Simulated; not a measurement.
# Charge state −1 of Te_O in SrO (Fm-3m), part 2 of 2

Wanted: the geometry of Te_O at charge −1 in SrO (Fm-3m), and the states that it brings. We take a cell of 54 host atoms with 1 O taken out and 1 Te put in.

Plane-wave PAW DFT, r2SCAN; relaxation and single points of a defect supercell at fixed charge in a uniform background.

So far: The structure; Relaxation, r2SCAN.

## (3) Single point

Level of this step: plane-wave PAW DFT, r2SCAN; single point of a charged defect supercell on the structure relaxed with r2SCAN; PAW set soft_1.

Defect states can disperse in a cell of this size, so the energy is taken again at a 2×2×2 shifted mesh, on the relaxed structure. This run also reports how far each state near the gap is spread, and the spin density at the nuclei.

The sampling is now a 2×2×2 shifted mesh.

The input, qm1_M1.point/input.yaml:

```yaml
crystal:
  checkpoint: "../qm1_M1.relax.run"
  host: checkpoint
total_charge: -1
basis:
  ecutwfc: 500
  xc_grid: 2
hamiltonian:
  xc: r2scan
  pseudopotentials: { kind: paw, paw: { folder: soft_1 } }
kpoints:
  mp_grid: { grid: [2, 2, 2], shift: [0.5, 0.5, 0.5] }
magnetization:
  spin_polarized: true
  initial_magnetization: 1
  spin_locking: { lock_magnetization: hard }
scf:
  occupations: { method: fermi_dirac, width: 0.01 }
  max_iter: 100
output:
  forces: true
  eigenvalues: true
  charged_corrections:
    epsilon: 3.86
    static_epsilon: 21.43
    defect_position: [0.666667, 0.666667, 0.333333]
  eigenstates: { localisation: true }
  populations: true
  efg: {}
  band_densities: [{ bands: [v1, v1] }, { bands: [c1, c1] }]
  write_density: true
  write_potential: true
  volumetric_format: npy
  elf: true
checkpoint:
  read: "../qm1_M1.relax.run"
  write: "../qm1_M1.point.run"
  compress: false
  write_wavefunctions: false
  write_every: 100000
```

Command:

```sh
$ dft run input.yaml --threads 4 --pin off --max-ram 15073MiB --backend cpu --events-out ev --progress --plain --runs-dir out
```

Numbers of over 12 decimals in the logs are rounded to 6 here.

The log of the run:

```text
[...]
crystal.checkpoint: the structure is that of <dir>, a `relax` run, at its step 6: its result, under r2scan at a charge of -1 e; 54 atoms read, 0 with a starting moment; crystal.structure_sha256 for this input is
Sr, Te: output.efg is read without spin–orbit coupling, which moves field gradients at and beside such atoms by some per cent and up to a factor of two; PAW files take it under magnetization.noncollinear and magnetization.spin_orbit
[...]
Crystal: 54 atoms, lattice volume = 927.516 Å³
Basis set: ecut = 500 eV, 23505 PW (Γ), exchange–correlation on 160×160×160 points (8 copies of the dense FFT grid, shifted against one another)
Bands: 276, of which v1, the nominal top of the filled ones, is band 222 counted from 1 (221 counted from 0)
Symmetry: 1 space group operations
[...]
k-points: 4 of 8 (time reversal used)
[...]
Stability of the state it starts from, as read at its close in the collinear treatment: not read, because the mixer in use, unlike msr1, does not test its closes by its own steps (another_mixer); its run was given moments
Starting moments: Σ|m| = 1 μB on 54 of 54 sites; this step starts from the density that it was given
[...]
SCF iter  10: F=-117841.559867 eV  HF=-117841.559867 eV  |F-HF|=3.03e-9  |Δ(HF+E_count)|=   4.05e-8  Δρ=7.45e-7 (↑7.43e-7 ↓7.45e-7)  dr2=9.16e-9  dr2_τ=2.72e-10  dr2_m=4.64e-11  M=1.000 μB ∫|m|=1.136 μB  ethr=9.42e-12  ⟨swp⟩=9.6  Hψ=14365  notcnv=0
SCF 1 converged in 10 iterations: F = -117841.559867 eV  dr2 = 9.16e-9
[...]
this state was not tested for a lower state beside it, because the mixer in use, unlike msr1, does not test its closes by its own steps (another_mixer; see scf.mixing.algorithm and scf.lower_state_search)
SCF converged after 10 iterations
Magnetization: 1.0000 μB (222.0000 up, 221.0000 down)
Absolute magnetization: 1.1310 μB (∫|ρ↑−ρ↓|, with the PAW one-centre terms)
[...]
Per-site moments (μB) at R_I (Å): [(0.0091991, 1.041693), (-0.00113057, 0.976911), (0.00919615, 1.041356), [... 51 left out ...]
Free energy (F): -117841.559867 eV
[...]
Internal energy: -117841.557886 eV  (E = F + TS)
E sigma→0 (E₀):  -117841.558876 eV
Entropy (-TS):   -0.001980 eV (-0.037 meV/atom)
Fermi energy:    11.842641 (↑ 11.920798, ↓ 10.087202) eV
[...]
--- Forces (eV/Å), atoms counted from 1 ---
  atom   1  Sr    -0.07487473     0.00872957     0.02736656
  atom   2  O      0.02666242    -0.02533316    -0.02885794
  [... 7 atoms left out ...]
  atom  10  O     -0.01299024     0.01140500     0.00052581
  [... 16 atoms left out ...]
  atom  27  Sr    -0.05525474     0.02387674     0.03690583
  [... 3 atoms left out ...]
  atom  31  Sr     0.03216893     0.03326781    -0.05766236
  [... 1 atom left out ...]
  atom  33  Sr    -0.03580572    -0.02889163     0.06085613
  [... 4 atoms left out ...]
  atom  38  O      0.00074183    -0.00960618     0.01022020
  [... 4 atoms left out ...]
  atom  43  Sr     0.03258511    -0.06050584     0.02043973
  [... 1 atom left out ...]
  atom  45  Sr     0.06218213    -0.03334555    -0.02400969
  [... 3 atoms left out ...]
  atom  49  Sr    -0.02081389     0.06013889    -0.03751285
  atom  50  O      0.01532200    -0.04405313     0.02876771
  [... 1 atom left out ...]
  atom  52  Te     0.00711549     0.00105334    -0.00918835
  [... 2 atoms left out ...]
  max |Σ_I F_I| component: 9.66e-3 eV/Å
--- PAW observables at the nuclei: V_zz in 10²¹ V/m², potentials from the cell's mean, atoms counted from 1 ---
  [... 18 lines on atoms farther from the defect left out ...]
  atom  10  O  V_zz =    -0.737418   η = 0.6226   by run symmetry: allowed
            electrostatic potential = -626.320557 V   contact ρ = 2155.768711 e/Å³   contact ρ_s (e/Å³): all electrons -0.009063, valence -0.014599
  [... 32 lines on atoms farther from the defect left out ...]
  atom  27  Sr V_zz =    -9.155899   η = 0.0213   by run symmetry: allowed
[...]
atom  31  Sr V_zz =    -9.182222   η = 0.0363   by run symmetry: allowed
[...]
atom  33  Sr V_zz =    -9.163771   η = 0.0185   by run symmetry: allowed
[...]
atom  38  O  V_zz =    -0.733553   η = 0.6566   by run symmetry: allowed
[...]
atom  43  Sr V_zz =    -9.145658   η = 0.0275   by run symmetry: allowed
[...]
atom  45  Sr V_zz =    -9.171481   η = 0.0341   by run symmetry: allowed
[...]
atom  49  Sr V_zz =    -9.154889   η = 0.0207   by run symmetry: allowed
[...]
atom  50  O  V_zz =    -0.713149   η = 0.8912   by run symmetry: allowed
[...]
atom  52  Te V_zz =    -0.139439   η = 0.2161   by run symmetry: allowed
[...]
--- Charged-cell corrections in eV (Makov–Payne, q = -1.000 e, ε = 3.860 of the electrons, 21.430 with the ions) ---
[...]
E_corr1          = +0.552417  (monopole, q²α_M/2εL)
  F Makov-Payne    = n/a  (the rows are of the electrons' constant alone; dft place-levels tells what screens the charge)
[...]
--- Band table (eV; the first three rows and the last of 8) ---
[...]
[... further k-points left out ...]
--- Löwdin populations: 54 sites ---
  site symbol       q [e]    m [muB]
     0     Sr      8.3297     0.0010
     1      O      7.3891    -0.0017
  [... 7 atoms left out ...]
     9      O      7.3759    -0.0022
  [... 16 atoms left out ...]
    26     Sr      8.3407     0.0011
  [... 3 atoms left out ...]
    30     Sr      8.3406     0.0011
  [... 1 atom left out ...]
    32     Sr      8.3407     0.0011
  [... 4 atoms left out ...]
    37      O      7.3759    -0.0022
  [... 4 atoms left out ...]
    42     Sr      8.3406     0.0011
  [... 1 atom left out ...]
    44     Sr      8.3406     0.0011
  [... 3 atoms left out ...]
    48     Sr      8.3406     0.0011
    49      O      7.3744    -0.0018
  [... 1 atom left out ...]
    51     Te     17.2959    -0.0028
  [... 2 atoms left out ...]
  spilling = 0.020070 (of n_electrons = 443.000000)
--- Band densities, each state counted as filled ---
  window                                       electrons  max residual (eV)  cut levels
  bands: [v1, v1]                    1.000000 + 1.000000             3.0e-4           0
  bands: [c1, c1]                    1.000000 + 1.000000             4.3e-4           0
```

Wall time 6.5 min (4 threads of Arm Neoverse V1, shared host); peak memory 6.6 GiB.

Under r2SCAN at a 2×2×2 shifted mesh the largest force component on this structure is 0.08 eV/Å.

From eigenstates.tsv, first k-point; energies on the run's zero. The participation number counts the atoms that a state is spread over, of 54; bands count from 0.

```
spin  band  energy (eV)  occupation  participation  largest share on  share
down   215        7.651        1.00           24.4                O6   0.07
down   216        7.715        1.00           19.3               O26   0.08
down   217        7.716        1.00           19.1               O44   0.08
down   218        8.328        1.00            4.5              Te52   0.46
down   219        8.393        1.00            4.7              Te52   0.45
down   220        8.397        1.00            4.7              Te52   0.45
down   221       11.957        0.00           48.3              Sr37   0.03
down   222       11.982        0.00           48.7              Sr31   0.03
down   223       12.132        0.00           47.1              Te52   0.04
down   224       12.435        0.00           46.0              Sr33   0.03
down   225       12.449        0.00           46.4              Sr31   0.03
  up   216        7.716        1.00           19.2               O26   0.08
  up   217        7.717        1.00           19.0               O44   0.08
  up   218        8.319        1.00            4.5              Te52   0.45
  up   219        8.383        1.00            4.8              Te52   0.44
  up   220        8.387        1.00            4.8              Te52   0.44
  up   221       11.902        0.86           48.3              Sr37   0.03
  up   222       11.939        0.14           48.7              Sr31   0.03
  up   223       12.092        0.00           47.0              Te52   0.04
  up   224       12.382        0.00           45.8              Sr33   0.04
  up   225       12.407        0.00           46.3              Sr27   0.03
  up   226       12.688        0.00           48.0              Sr53   0.03
```

Löwdin populations of the atoms near the centre, and their excess over far atoms of the same element, which can also hold differences between inequivalent host sites (the log counts sites from 0):

| atom | distance from the centre (Å) | electrons | excess |
| --- | --- | --- | --- |
| Te52 | 0.01 | 17.296 | - |
| Sr43 | 2.87 | 8.341 | 0.012 |
| Sr49 | 2.88 | 8.341 | 0.012 |
| Sr45 | 2.88 | 8.341 | 0.012 |
| Sr31 | 2.88 | 8.341 | 0.012 |
| Sr27 | 2.88 | 8.341 | 0.012 |
| Sr33 | 2.88 | 8.341 | 0.012 |
| O10 | 3.70 | 7.376 | -0.005 |

The atoms' spheres hold 0.22 of the 1 μB, none over 0.01 μB.

Contact couplings A = (2/3) μ0 ge μB gN μN ρs / (2S h), for each element's most abundant magnetic isotope:

```
atom  isotope  distance from the centre (Å)  contact spin density (e/Å³)  A (MHz)
Te52    125Te                          0.01                       -0.294     61.9
Sr27     87Sr                          2.88                      -0.0771      2.2
Sr49     87Sr                          2.88                      -0.0771      2.2
Sr33     87Sr                          2.88                      -0.0768      2.2
Sr43     87Sr                          2.87                      -0.0768      2.2
Sr31     87Sr                          2.88                      -0.0766      2.2
Sr45     87Sr                          2.88                      -0.0766      2.2
Sr17     87Sr                          5.77                      -0.0730      2.1
Sr11     87Sr                          5.77                      -0.0728      2.1
Sr23     87Sr                          5.76                      -0.0727      2.1
```

Valence density in the ac plane at fractional y = 0.667, through the centre, with atoms of O and Te within 0.45 Å of it. It is the smooth field of the valence electrons, not physical close to the nuclei.

Ten steps, logarithmic in the rise over the least value, from '_' (0 e/Å³) to '@' (15 e/Å³), each cell a mean:
```
%%##++::______..::++####++--..______::++##%%**--..______..--**
++++==::..________::======::..________::==++++--..________..--
..::::..____________....::..____________..::::::..____________
______________________________________________________________
______________......________________....________________....__
::..________..::----::..__________..::----::..________..::----
++--..______..--++****==::________::==****++--..______..--++**
%%**--..______::++##%%##==..______..--**%%%%++--..____..--**%%
####==::______..--++####++::________..==**##**==..______..==**
====--::________..::====--::..________..--====--..________..--
........____________........______________......______________
____________________________________..________________________
________________..______________..::::::....______________..__
::..________..::----::..______....::--==----....______..::----
**==::______..--++**++==..______::--++##%%**==::..____..--++**
%%##==..______::++##%%**==..____..::++%%@@@@##--::..____::++##
####++::..____..--**####++::______..--**%%@@%%++--..____..--**
======::..______..::==++==::..______..--==**++==--..______..::
....::..____________....::..__________..::::----::..__________
__________________________________________..........__________
________________..____________________________________________
::..________..::----::..__________..::::::..____________..::::
++--..______..::==****==::________::==++**==::________..::==**
%%**==..______::==##%%##==..______..==**%%##++::________::++##
```
Columns run along a (10.9 Å), rows up along c (10.9 Å). Atoms in or near the plane, at fractional coordinates: O at (0.01, 0.99), O at (0.01, 0.33), O at (0.00, 0.67), O at (0.33, 0.00), O at (0.33, 0.33), O at (0.33, 0.67), O at (0.67, 0.00), Te at (0.67, 0.33), O at (0.67, 0.67).

ELF in the ac plane at fractional y = 0.667, through the centre, with atoms of O and Te within 0.45 Å of it. It is the smooth field of the valence electrons, not physical close to the nuclei.

Ten even steps from '_' (0.02) to '@' (0.81), each cell a mean:
```
**%%@@%%::____--##@@%%%%@@%%--____::##@@%%##@@@@++..____==%%@@
@@@@@@%%--______::**@@@@@@%%==______..**@@@@@@@@**..______==%%
++****++::________..--++**++::________..--******==..________::
__......____________________________________....______________
..__________..::----..____________::----::____________..::--::
**::________--##%%%%##==..______..++%%%%%%**::________==##%%%%
@@%%==______--%%@@@@@@@@**..____..**@@@@@@@@%%--______++@@@@@@
**@@%%==____::##@@##++%%@@**..____==@@@@****@@%%--____--%%@@##
##@@@@##::____--##@@%%%%@@%%--____..**@@@@%%@@@@++..____==%%@@
@@@@@@##::______::**@@@@@@##--______..==%%@@@@%%++..______==%%
==++++==..________..--++++--..__________..==++++--__________..
______________________________..--======::..__________________
..__________..::::::..________--##%%%%%%%%**::________..::::::
**--________--**%%%%**--____..++%%%%**++**##%%==..____--##%%%%
@@%%++..____==%%@@@@@@@@++..__==%%##==....--**%%++..__==%%@@@@
++%%@@++____::##@@##++%%@@++..::##%%==..____::**%%++__::##@@##
##%%@@%%::____--%%@@##%%@@##::__--%%##--..__..==%%##::__--%%@@
@@@@@@##--______--##@@@@@@%%--____--####++----++##%%==____--##
==++**==::________..==****++::______::**%%%%##%%%%%%==______..
____..__________________..____________..--**######++::________
____________..::::::..____________..::::......::::..____..::..
**::________--**%%%%##==..______..++##%%##==..________--**%%%%
@@%%==..____--%%@@@@@@@@**..____..**@@@@@@@@**::______==%%@@@@
**@@@@++____::##@@%%++%%@@**..__..++@@@@**##@@##::____--%%@@##
```
Columns run along a (10.9 Å), rows up along c (10.9 Å). Atoms in or near the plane, at fractional coordinates: O at (0.01, 0.99), O at (0.01, 0.33), O at (0.00, 0.67), O at (0.33, 0.00), O at (0.33, 0.33), O at (0.33, 0.67), O at (0.67, 0.00), Te at (0.67, 0.33), O at (0.67, 0.67).

Electrostatic potential energy in the ac plane at fractional y = 0.667, through the centre, with atoms of O and Te within 0.45 Å of it. With pseudopotentials it is smooth inside the atoms' cores, unlike the true potential.

Values in eV, 13 rows by 16 columns, each cell a mean:
```
-16   4  11  11   9 -11  -1  12  10  11  -7 -12  12  10  11   3
 12  12  11  10  10  12  12  11  10  10  12  12  12  10   9  11
 11  10  10  12  12  11  10   9  11  12  12  11  10  10  12  12
  0  11  10  12  -6  -8  10  10  11   6 -13   4  11  11  11  -9
-22   7  11  11   2 -21  -1  12  11  11 -14 -16  12  11  12  -7
 10  12  11   9  10  11  12  13  11  12  13  11  12  10   9  11
 11  10  10  11  11  11  11  12  11  10  11  12  11  11  11  11
  8  11  10  12   5   7  12  11   9 -11 -10   1  11  12  13   3
-23   6  11  12  -7 -25   3  13  10 -10   7  -5   1  12  13 -12
  0   8  11  10  11   0   6  13  11   8  -7 -13  -3  11  12  11
 11  11  11  10  10  11  11  11  11  12  11   9  10  12  12  11
 12  10  10  12  11  11  10   9  11  13  12  13  11  12  13  12
-12  10  11  12  -7 -19   6  11  11   5 -20   0  12  11  12 -13
```
Columns run along a (10.9 Å; values clipped at the 3rd and 97th percentile), rows up along c (10.9 Å). Atoms in or near the plane, at fractional coordinates: O at (0.01, 0.99), O at (0.01, 0.33), O at (0.00, 0.67), O at (0.33, 0.00), O at (0.33, 0.33), O at (0.33, 0.67), O at (0.67, 0.00), Te at (0.67, 0.33), O at (0.67, 0.67).

From the caveats of place-levels on the r2SCAN run of this state at a 2×2×2 shifted mesh, each cut to its opening words:

- charge −1 (1 μB): it parts from the run at its places by a charge that spreads by about 4.1 Å along one vector (1.5 Å or more is wide), by its potential at epsilon 3.86, taken [...]
- charge −1 (1 μB): a band-filling correction moves a carrier to the host's band edge, which changes its energy by -0.159 eV
- charge −1 (1 μB): its alignment with the host at atomic sites is doubtful: the cell is too small to show whether the defect's potential has decayed: take a larger one
- charge −1 (1 μB): its moments are held at its close (magnetization.spin_locking), by a field of 0.069 eV a Bohr magneton, and its energy and levels are of the state that this [...]
- charge −1 (1 μB): flagged: stability check not made

## (4) What came out

| Item | Value |
| --- | --- |
| charge | −1 |
| total moment | 1.00 μB, locked in the input |
| energy gained in the first finished relaxation of this state as set up | 5.30 eV, from the randomly displaced start |
| largest displacement from the ideal sites | 0.30 Å |
| neighbours of Te52 | Sr 2.88, Sr 2.88, Sr 2.88, Sr 2.88, Sr 2.88, Sr 2.88 Å |
| move of Te52 off its site | 0.00 Å |
| states at the filling edge | filled in part |

At charge −1 the cell relaxes by 5.30 eV from its start (a figure that depends in part on that start) in its first finished relaxation; after the last one (r2SCAN) atoms stand up to 0.30 Å from the ideal sites. place-levels (r2SCAN) holds charge −1 at 1 μB, and puts (0/−1) at 3.84 eV (with band filling) above the valence top, with a gap of 3.80 eV. The energy fell by 5.298 eV from the randomly displaced start; against the sites as typed, Sr33 ends farthest off, by 0.30 Å, once the mean shift is taken out. Against a neutral run at the same places, place-levels reads the difference in charge as wide (4.09 Å where it is widest against the cell, wide from 1.55 Å); the carrier so read can be that of either run. Under r2SCAN at a 2×2×2 shifted mesh, some levels at the filling edge are filled in part, under a smearing of 0.01 eV. Under r2SCAN at a 2×2×2 shifted mesh, the place-levels run that reads this state adds a band-filling term of -0.16 eV, which it does where it finds carriers beyond a band edge of the host. Under r2SCAN the spin or a carrier reads as spread out; as far as it is, those hyperfine couplings shrink as the cell grows and aren't those of a centre alone. Keep in mind: r2SCAN makes the gap too small and tends to spread out bound carriers; spin–orbit coupling, which can matter with heavy atoms, is left out.

[Logs are printed without paths, hosts, clocks, repeated set-up lines and the standing remarks that a program may print on its own settings, such as how far it seeks lower states.]

[Hosts, paths, dates, database ids (printed as entryN), source tags and the programs' standing remarks are cut or masked in the printed files.]

[A defect's name tells the site on which it was built; relaxed atoms can leave that site.]

[For some hosts the program warned that the k-mesh of the response run may be too coarse for force constants and the static dielectric constant; such warnings are not shown here.]
